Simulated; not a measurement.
# Quasiparticle gap of InSe (layers cut from the bulk crystal), part 2 of 2

Wanted: the gap of InSe (layers cut from the bulk crystal) with a many-body correction, and the time that it takes.

PBE, then G0W0 on it, plane waves, PAW. Known limits of the many-body steps: finite bands, screening cutoff and k mesh; no spin-orbit coupling in G0W0; d shells not analysed; screening cutoff under 40 eV in some runs.

So far. Step 2 (Relaxation): The program's warnings for this run: band table not solved further. Step 3 (Bands along the symmetry lines): Over mesh and path the gap is 1.622 eV, from k = (0.100, 0.100, 0.000) to k = Γ. The least direct gap found is 1.693 eV, at k = Γ. On the 6×6×1 mesh alone the same run gives 1.625 eV, so that mesh misses an edge of PBE: 1.625 − 1.622 = +0.003 eV.

## Step 4: The quasiparticle correction

G0W0 replaces the xc potential by a self-energy built once from the orbitals of the start. Levels are corrected in the window of bands that the input names, at points of the mesh.

This step: G0W0 on PBE, plane waves, PAW.

Contents of input.yaml:

```yaml
crystal:
  lattice:
    - [4.0283608186, 0.0, 0.0]
    - [-2.0141804093, 3.4886628045, 0.0]
    - [0.0, 0.0, 34.0]
  atoms:
    - { symbol: Se, position: [0.3333333333, 0.6666666667, 0.4208345916] }
    - { symbol: In, position: [0.6666666667, 0.3333333333, 0.4589064024] }
    - { symbol: In, position: [0.6666666667, 0.3333333333, 0.5410935976] }
    - { symbol: Se, position: [0.3333333333, 0.6666666667, 0.5791654084] }
  periodic: [true, true, false]
kpoints:
  mp_grid: { grid: [6, 6, 1] }
hamiltonian:
  xc: pbe
scf:
  occupations: { method: fixed }
  convergence: { dr2_threshold: 1.0e-10 }
gw:
  n_empty_bands: 635
  ecut_chi: 70.0
  qp_bands: [v2, c2]
  qp_kpoints: band_edges
  screening: { model: contour_deformation }
```

Started as:

```console
> dft run input.yaml --threads 3 --pin off --max-ram 92160MiB --backend cuda --events-out ev --progress --plain --runs-dir out --devices 1 --max-vram 13GiB
```

Numbers of over 12 decimals in the logs are rounded to 6 here.

Log:

```text
GPUs: using 1 of 1 available (devices: 1).
[...]
GPU FFT provider: cuFFT
GPU libraries: cuBLAS 13.8.2, cuFFT 12.4.0, cuSOLVER 12.3.4
Crystal: 4 atoms, lattice volume = 477.822 Å³
Basis set: ecut = 420 eV, 9353 PW (Γ)
Bands: 35, of which v1, the nominal top of the filled ones, is band 29 counted from 1 (28 counted from 0)
Symmetry: 12 space group operations
[...]
k-points: 7 of 36 (time reversal used)
[...]
GPU buffer pool allocated for 174960 grid points (all kernels)
[...]
SCF iter   1: F=—  HF=-22135.921318 eV  |F-HF|=—  |Δ(HF+E_count)|=         —  Δρ=1.03e-3  dr2=1.07e-2  ethr=1.77e-3  ⟨swp⟩=6.9  Hψ=996  notcnv=0  defer=28
[...]
SCF iter   9: F=-22135.920506 eV  HF=-22135.920506 eV  |F-HF|=2.84e-10  |Δ(HF+E_count)|=   4.95e-9  Δρ=1.13e-7  dr2=4.71e-11  ethr=1.00e-12  ⟨swp⟩=19.7  Hψ=1443  notcnv=0
SCF 1 converged in 9 iterations: F = -22135.920506 eV  dr2 = 4.71e-11
[...]
the band table was solved once the SCF had ended and its energy, with any forces and stress, was formed, with the checks that follow a solve (1296 applications of the Hamiltonian). They found nothing against the state; the energy, forces and stress were not computed again (output.eigenvalues in the input reference)
[...]
G₀W₀ screening: q 1/7
[... further progress lines ...]
SCF converged after 9 iterations
Free energy (F): -22135.920506 eV
[...]
Internal energy: -22135.920506 eV  (E = F + TS)
E sigma→0 (E₀):  -22135.920506 eV
Fermi energy:    -5.989695 eV
[...]
--- Band table (eV; the first three rows and the last of 7) ---
  k-point 0: bands = [... 25 lower, -6.4380, -6.3644, -6.3644, -6.0582, -4.3649, -3.1480, -0.9145 (-0.9145°), -0.9145 (-0.9145°), ... 2 higher]
  k-point 1: bands = [... 25 lower, -7.3828, -6.7430, -6.6352, -5.9897, -3.4505, -2.4826, -1.5786 (-1.5786°), -0.7128 (-0.7128°), ... 2 higher]
  k-point 2: bands = [... 25 lower, -7.6798, -7.2543, -7.0964, -6.3291, -3.4726, -3.3491, -1.4467, -1.1607, ... 2 higher]
  k-point 6: bands = [... 25 lower, -8.7162, -7.7044, -7.2465, -7.0576, -3.4140, -2.8801, -1.9427, -0.9336, ... 2 higher]
  ° read free of the cell's end (the report's vacuum.weakly_bound_levels)
--- G₀W₀: contour deformation, 6 samples at zero and on the imaginary axis and 2 off it, 36 q-points, 635 empty bands' worth ---
  eigenvalues of the whole cell's RPA ε∞ on this k-mesh (on a slab, of 1 + 4πα/V) = 1.2069, 2.7301, 2.7301; static W/v taken at q = 0 is 0.544426
  gw.qp_kpoints: band_edges: 6 of 7 stored k-points solved, in 1 pass; an edge of the gap read off the rows below is read off those points alone
    valence top: of the k-points left out ik 5 came nearest to being solved in a further pass, in band 29 (counted from 1, as in the quasiparticle table): it holds the edge there only if its correction is more favourable than any solved in that band by at least 0.711 eV; those differ by 0.080 eV
    conduction bottom: of the k-points left out ik 5 came nearest to being solved in a further pass, in band 30 (counted from 1, as in the quasiparticle table): it holds the edge there only if its correction is more favourable than any solved in that band by at least 0.943 eV; those differ by 0.392 eV
    ik  band        ε_KS         Σx   Σc(E_QP)       V_xc       Z   E_QP_lin       E_QP  E_QP is
     0    28     -6.3644   -17.9149     1.7009   -15.6139  0.7371    -6.9744    -6.9644  root
     0    29     -6.0582   -15.2784     1.3073   -13.2962  0.7423    -6.7457    -6.7331  root
     0    30     -4.3649    -9.9051    -2.8088   -13.2426  0.7727    -3.8310    -3.8362  root
     0    31     -3.1480    -8.1287    -3.4263   -12.1055  0.7775    -2.5921    -2.5975  root
     1    28     -6.6352   -17.7022     1.7799   -15.2952  0.7342    -7.2739    -7.2622  root
     1    29     -5.9897   -15.5535     1.2978   -13.5818  0.7441    -6.6759    -6.6636  root
     1    30     -3.4505   -10.6466    -3.0634   -14.3401  0.7616    -2.8110    -2.8203  root
     1    31     -2.4826    -7.4130    -3.5710   -11.4969  0.7690    -1.9620    -1.9697  root
     2    28     -7.0964   -17.4281     1.9370   -14.8244  0.7282    -7.7776    -7.7631  root
     2    29     -6.3291   -15.5853     1.3209   -13.5737  0.7432    -7.0331    -7.0197  root
     2    30     -3.4726    -7.1534    -3.1665   -10.7083  0.7756    -3.0808    -3.0842  root
     2    31     -3.3491   -10.1686    -3.2863   -14.0995  0.7634    -2.6946    -2.7046  root
     3    28     -7.2986   -17.3250     2.0075   -14.6366  0.7253    -7.9953    -7.9795  root
     3    29     -6.9117   -14.9345     1.4111   -12.7843  0.7399    -7.6682    -7.6508  root
     3    30     -3.6647    -9.8285    -3.2091   -13.6456  0.7688    -3.0485    -3.0568  root
     3    31     -3.6575    -7.8328    -3.0056   -11.2148  0.7719    -3.2779    -3.2810  root
     4    28     -7.3277   -17.0662     1.9522   -14.4342  0.7248    -8.0240    -8.0074  root
     4    29     -6.1154   -15.7862     1.3155   -13.7954  0.7439    -6.8031    -6.7905  root
     4    30     -2.9336   -11.0079    -3.3744   -15.0950  0.7533    -2.2070    -2.2209  root
     4    31     -2.6511    -7.5431    -3.3470   -11.3314  0.7661    -2.2046    -2.2099  root
     6    28     -7.2465   -16.8278     2.2052   -13.9260  0.7085    -7.9636    -7.9431  root
     6    29     -7.0576   -14.8603     1.3196   -12.7865  0.7469    -7.8285    -7.8118  root
     6    30     -3.4140    -6.9279    -3.0531   -10.3020  0.7733    -3.0907    -3.0930  root
     6    31     -2.8801   -10.3925    -3.4831   -14.5777  0.7593    -2.1651    -2.1781  root
```

Wall time 65 s (1 × NVIDIA H100 80GB HBM3 (shared by 6 runs) with 3 threads of AMD EPYC 7R13 (Zen 3), shared host); peak memory 2.5 GiB; 98 s of CPU time.

This step gave:

* bands summed: 664
* plane waves in the screening matrix: 641
* q-points in the mesh: 36
* G0W0 gap over the corrected points: 2.827 eV
* k of the valence top: 0, 0.1667, 0
* k of the conduction bottom: 0, 0, 0
* starting gap on the mesh: 1.625 eV
* Z at the valence top: 0.7441
* Z at the conduction bottom: 0.7727
* least direct G0W0 gap over the corrected points: 2.897 eV

Over 6 of 7 irreducible mesh points the G0W0 gap is 2.827 eV, from k = (0.000, 0.167, 0.000) to k = Γ. The PBE gap of this run on the mesh is 1.625 eV. The two states that bound the G0W0 gap lie that far apart at the start, so the correction of the gap is 2.827 − 1.625 = +1.202 eV.

Labels follow the order of the start: v1 is the top filled band, c1 the lowest empty one; levels that stay degenerate share a row, the window can cut a multiplet, doubted levels are not marked in this list, bands outside the window were not corrected, and the list may be a part of the corrected levels. The levels before and after the correction (eV, zero at the valence-band top of each column):

|  | conduction bottom | valence top |
| --- | --- | --- |
| Kohn-Sham | 1.62 | 0.00 |
| G0W0 | 2.83 | 0.00 |

```csv
,level,occupation,energy (eV)
Kohn-Sham,Γ v2,2,-0.375
Kohn-Sham,Γ v1,2,-0.069
Kohn-Sham,Γ c1,0,1.625
Kohn-Sham,Γ c2,0,2.842
Kohn-Sham,(0 0.167 0) v2,2,-0.646
Kohn-Sham,(0 0.167 0) v1,2,0.000
Kohn-Sham,(0 0.167 0) c1,0,2.539
Kohn-Sham,(0 0.167 0) c2,0,3.507
G0W0,Γ v2,2,-0.301
G0W0,Γ v1,2,-0.069
G0W0,Γ c1,0,2.827
G0W0,Γ c2,0,4.066
G0W0,(0 0.167 0) v2,2,-0.599
G0W0,(0 0.167 0) v1,2,0.000
G0W0,(0 0.167 0) c1,0,3.843
G0W0,(0 0.167 0) c2,0,4.694
```

The parts of the quasiparticle energy for the two states that bound the G0W0 gap, in eV on the run's own scale (QP = start + Σx + Σc − Vxc, with Σc at the quasiparticle energy):

| edge | k | band | start | Σx | Σc | Vxc | Z | QP |
| --- | --- | --- | --- | --- | --- | --- | --- | --- |
| valence top | (0.000, 0.167, 0.000) | 29 | −5.990 | −15.553 | 1.298 | −13.582 | 0.744 | −6.664 |
| conduction bottom | Γ | 30 | −4.365 | −9.905 | −2.809 | −13.243 | 0.773 | −3.836 |

## Step 5: Spin-orbit coupling

This run has two-component orbitals with spin-orbit coupling.

This step: DFT, PBE with spin-orbit coupling, plane waves, PAW.

input.yaml, the sections that differ from step 4:

```yaml
kpoints:
  mp_grid: { grid: [6, 6, 1] }
  band_path:
    path:
      - [0.0, 0.0, 0.0]
      - [0.5, 0.0, 0.0]
      - [0.3333333333, 0.3333333333, 0.0]
      - [0.1, 0.1, 0.0]
    npoints: 1
scf:
  occupations: { method: fixed }
  n_extra_bands: 10
magnetization:
  noncollinear: true
  spin_orbit: true
output:
  eigenvalues: true
  forces: true
  stress: true
# crystal, hamiltonian: as in step 4
# gw: removed
```

Log:

```text
[...]
GPUs: using 1 of 1 available (devices: 1).
[...]
non-collinear run that drives no moment, with spin-orbit: no starting moment large enough to seed its density (crystal.atoms[].spin), no starting occupations that ask for one, no magnetisation constraint and no magnetic field, so the semilocal B_xc is pinned to zero
[...]
GPU FFT provider: cuFFT
GPU libraries: cuBLAS 13.8.2, cuFFT 12.4.0, cuSOLVER 12.3.4
Crystal: 4 atoms, lattice volume = 477.822 Å³
Basis set: ecut = 420 eV, 9353 PW (Γ), exchange–correlation on 54×54×480 points (8 copies of the dense FFT grid, shifted against one another)
Bands: 68, of which v1, the nominal top of the filled ones, is band 58 counted from 1 (57 counted from 0)
Symmetry: 12 space group operations + 12 with time reversal
[...]
k-points: 7 of 36 (time reversal used)
Projection manifold: j_resolved (fully-relativistic pseudo-atomic orbitals)
[...]
GPU buffer pool allocated for 174960 grid points (all kernels)
[...]
SCF iter   1: F=—  HF=-22140.564489 eV  |F-HF|=—  |Δ(HF+E_count)|=         —  Δρ=1.49e-2  dr2=2.02e0  dr2_m=0.00e0 (ungated)  ethr=3.10e-3  |M|=0.00e0 ∫|m|=0.00e0 μB  |m|>n=0.0e0 m-floor=0.0e0 τ_xc=0.0e0  β_m=0.30  ⟨swp⟩=7.6  Hψ=2357  notcnv=0  defer=42
[...]
spin=Noncollinear: Resta preconditioning applied to the charge; magnetization (m_x, m_y, m_z) channels mix plain (no charge-response kernel on spin).
[...]
SCF converged after 9 iterations
Magnetization: |M| = 0.0000 μB,  M = (+0.0000, +0.0000, +0.0000) μB
Absolute magnetization: 0.0000 μB (∫|m|)
  site 0: m = (+0.0000, +0.0000, +0.0000) μB, |m| = 0.0000 μB  (R = 1.10 Å)
  site 1: m = (+0.0000, +0.0000, +0.0000) μB, |m| = 0.0000 μB  (R = 1.10 Å)
  site 2: m = (+0.0000, +0.0000, +0.0000) μB, |m| = 0.0000 μB  (R = 1.10 Å)
  site 3: m = (+0.0000, +0.0000, +0.0000) μB, |m| = 0.0000 μB  (R = 1.10 Å)
Free energy (F): -22140.094293 eV
[...]
Internal energy: -22140.094293 eV  (E = F + TS)
E sigma→0 (E₀):  -22140.094293 eV
Fermi energy:    -5.963052 eV
[...]
--- Forces (eV/Å), atoms counted from 1 ---
  atom   1  Se     0.00000000     0.00000000    -0.06981667
  atom   2  In     0.00000000    -0.00000000    -0.05500733
  atom   3  In     0.00000000    -0.00000000     0.05500733
  atom   4  Se     0.00000000     0.00000000     0.06981667
  max |Σ_I F_I| component: 1.62e-17 eV/Å
--- 2D stress c σ (N/m, compression-positive) ---
        1.077867       0.000000       0.000000
        0.000000       1.077867       0.000000
        0.000000       0.000000       0.000000
  P = ½ c Tr σ = 1.0779 N/m
--- Band table (eV; the first three rows and the last of 7) ---
  k-point 0: bands = [... 54 lower, -6.2195, -6.2195, -5.9907, -5.9907, -4.3566, -4.3566, -3.1553, -3.1553, ... 6 higher]
  k-point 1: bands = [... 54 lower, -6.6424, -6.6424, -5.9631, -5.9631, -3.4425, -3.4425, -2.4929, -2.4929, ... 6 higher]
  k-point 2: bands = [... 54 lower, -7.1093, -7.1093, -6.3110, -6.3110, -3.4750, -3.4750, -3.3385, -3.3385, ... 6 higher]
  k-point 6: bands = [... 54 lower, -7.2767, -7.2203, -7.1003, -7.0068, -3.4193, -3.3955, -2.9460, -2.8090, ... 6 higher]
  ° read free of the cell's end (the report's vacuum.weakly_bound_levels)
```

The job ended after 10 s (1 × NVIDIA H100 80GB HBM3 (shared by 6 runs) with 3 threads; peak memory 1.2 GiB; 12 s of CPU time).

This step gave:

```yaml
gap: 1.600 eV
valence_top_at: k = (0.100, 0.100, 0.000)
conduction_bottom_at: Γ
least_direct_gap: 1.634 eV
cell_height: 34 Å
thickness_between_outer_atoms: 5.383 Å
ionisation_potential_top_face: 5.957 eV
electron_affinity_top_face: 4.357 eV
```

Over mesh and listed points the gap is 1.600 eV, from k = (0.100, 0.100, 0.000) to k = Γ. The least direct gap found is 1.634 eV, at k = Γ. On the 6×6×1 mesh alone the same run gives 1.606 eV, so that mesh misses an edge of PBE+SOC: 1.606 − 1.600 = +0.006 eV. PBE+SOC against PBE: 1.600 − 1.622 = −0.022 eV, with the same mesh, set of files (read in its fully relativistic form for the spin-orbit run) and cutoff, and both edges at the same k points. The spin-orbit run sees mesh and listed points alone, so its gap is an upper bound: the coupling can move an edge off these points, the more so as this crystal has no centre of inversion, and the change over the zone, its sign included where it is small, is not known.

## Step 6: The runs together

Each gap is the least one over the points named; times are wall times on shared hosts, not benchmarks. A G0W0 time includes the run's own self-consistent start. Runs with listed points see these and the mesh alone, so an edge that moves elsewhere is missed. Rows marked * are further runs, not shown as steps, whose inputs differ from the G0W0 step on the same start in the columns given; solver thresholds can differ too.

```
    level   mesh       files, cutoff  bands summed, screening                          points  gap (eV)            valence top  conduction bottom  least direct gap (eV)  time
      PBE  6×6×1  soft_2 PAW, 420 eV                        -                   mesh and path     1.622  (0.100, 0.100, 0.000)                  Γ                  1.693  11 s
  PBE+SOC  6×6×1  soft_2 PAW, 420 eV                        -          mesh and listed points     1.600  (0.100, 0.100, 0.000)                  Γ                  1.634  10 s
G0W0@PBE*  6×6×1  soft_2 PAW, 420 eV               283, 38 eV  6 of 7 irreducible mesh points     2.813  (0.000, 0.167, 0.000)                  Γ                  2.901  26 s
 G0W0@PBE  6×6×1  soft_2 PAW, 420 eV               664, 70 eV  6 of 7 irreducible mesh points     2.827  (0.000, 0.167, 0.000)                  Γ                  2.897  65 s
```

## Step 7: Results

```
PBE gap over mesh and path                       : 1.622 eV, from k = (0.100, 0.100, 0.000) to k = Γ
G0W0@PBE gap over 6 of 7 irreducible mesh points : 2.827 eV, from k = (0.000, 0.167, 0.000) to k = Γ
PBE+SOC gap over mesh and listed points          : 1.600 eV
GW settings                                      : 6×6×1 mesh, 635 empty bands, screening to 70 eV
known limits                                     : finite bands, screening cutoff and k mesh; no spin-orbit coupling in G0W0; d shells not analysed; screening cutoff under 40 eV in some runs
```

What this shows: Over 6 of 7 irreducible mesh points the G0W0 gap is 2.827 eV, from k = (0.000, 0.167, 0.000) to k = Γ. The PBE gap of this run on the mesh is 1.625 eV. The two states that bound the G0W0 gap lie that far apart at the start, so the correction of the gap is 2.827 − 1.625 = +1.202 eV. The valence state moves by −6.664 − (−5.990) = −0.674 eV and the conduction state by −3.836 − (−4.365) = +0.529 eV, on the run's own scale; with 283 bands the edge states move by −0.408 and +0.780 eV, so the split between the edges depends on the bands and cutoff. Over mesh and path, PBE puts the valence top at k = (0.100, 0.100, 0.000), where no G0W0 correction was computed. The G0W0 gap over the whole zone is therefore not known from this run; at its settings it can only be equal to or under the 2.827 eV found, and no correction is carried over from another point. For the start itself the gap is 1.622 eV over mesh and path and 1.625 eV on the mesh of the G0W0 run. From 283 bands and 38 eV to 664 bands and 70 eV the gap moves by 2.827 − 2.813 = +0.014 eV; bands and screening cutoff rise together, so their parts are not told apart. Two runs can't test a law of convergence, so the limit is not known. PBE+SOC against PBE: 1.600 − 1.622 = −0.022 eV, with the same mesh, set of files (read in its fully relativistic form for the spin-orbit run) and cutoff, and both edges at the same k points. The spin-orbit run sees mesh and listed points alone, so its gap is an upper bound: the coupling can move an edge off these points, the more so as this crystal has no centre of inversion, and the change over the zone, its sign included where it is small, is not known. What spin-orbit coupling does to the G0W0 levels was not computed, so no sum with the G0W0 gap is formed. The G0W0 runs are scalar-relativistic. One-shot GW is known to converge slowly in bands for compounds with shallow d shells. The cell holds In; the filling of the d shell and its place against the gap were not analysed here. No pair of G0W0 runs that differ in the mesh alone is shown (6×6×1 is a supercell whose nearest images lie 24 Å apart), so the error from the mesh is not known here. G0W0 is shown with one set of atomic data (soft_2 PAW), so the error from the files is not known here. A screening cutoff under 40 eV is crude: G0W0@PBE with 283 bands at 38 eV.

[Paths, hosts, dates, memory and timing lines, banners, echoed tables and standing remarks are left out of the program output.]

[Logs are printed without paths, hosts, clocks, repeated set-up lines and the standing remarks that a program may print on its own settings, such as how far it seeks lower states.]

[Runs of the session that timed out or met a known fault of the program may be left out.]

[Cells called generated may have been cut or substituted from an entry of the Crystallography Open Database or the Materials Project.]

[Hosts, paths, dates, database ids (printed as entryN), source tags and the programs' standing remarks are cut or masked in the printed files.]
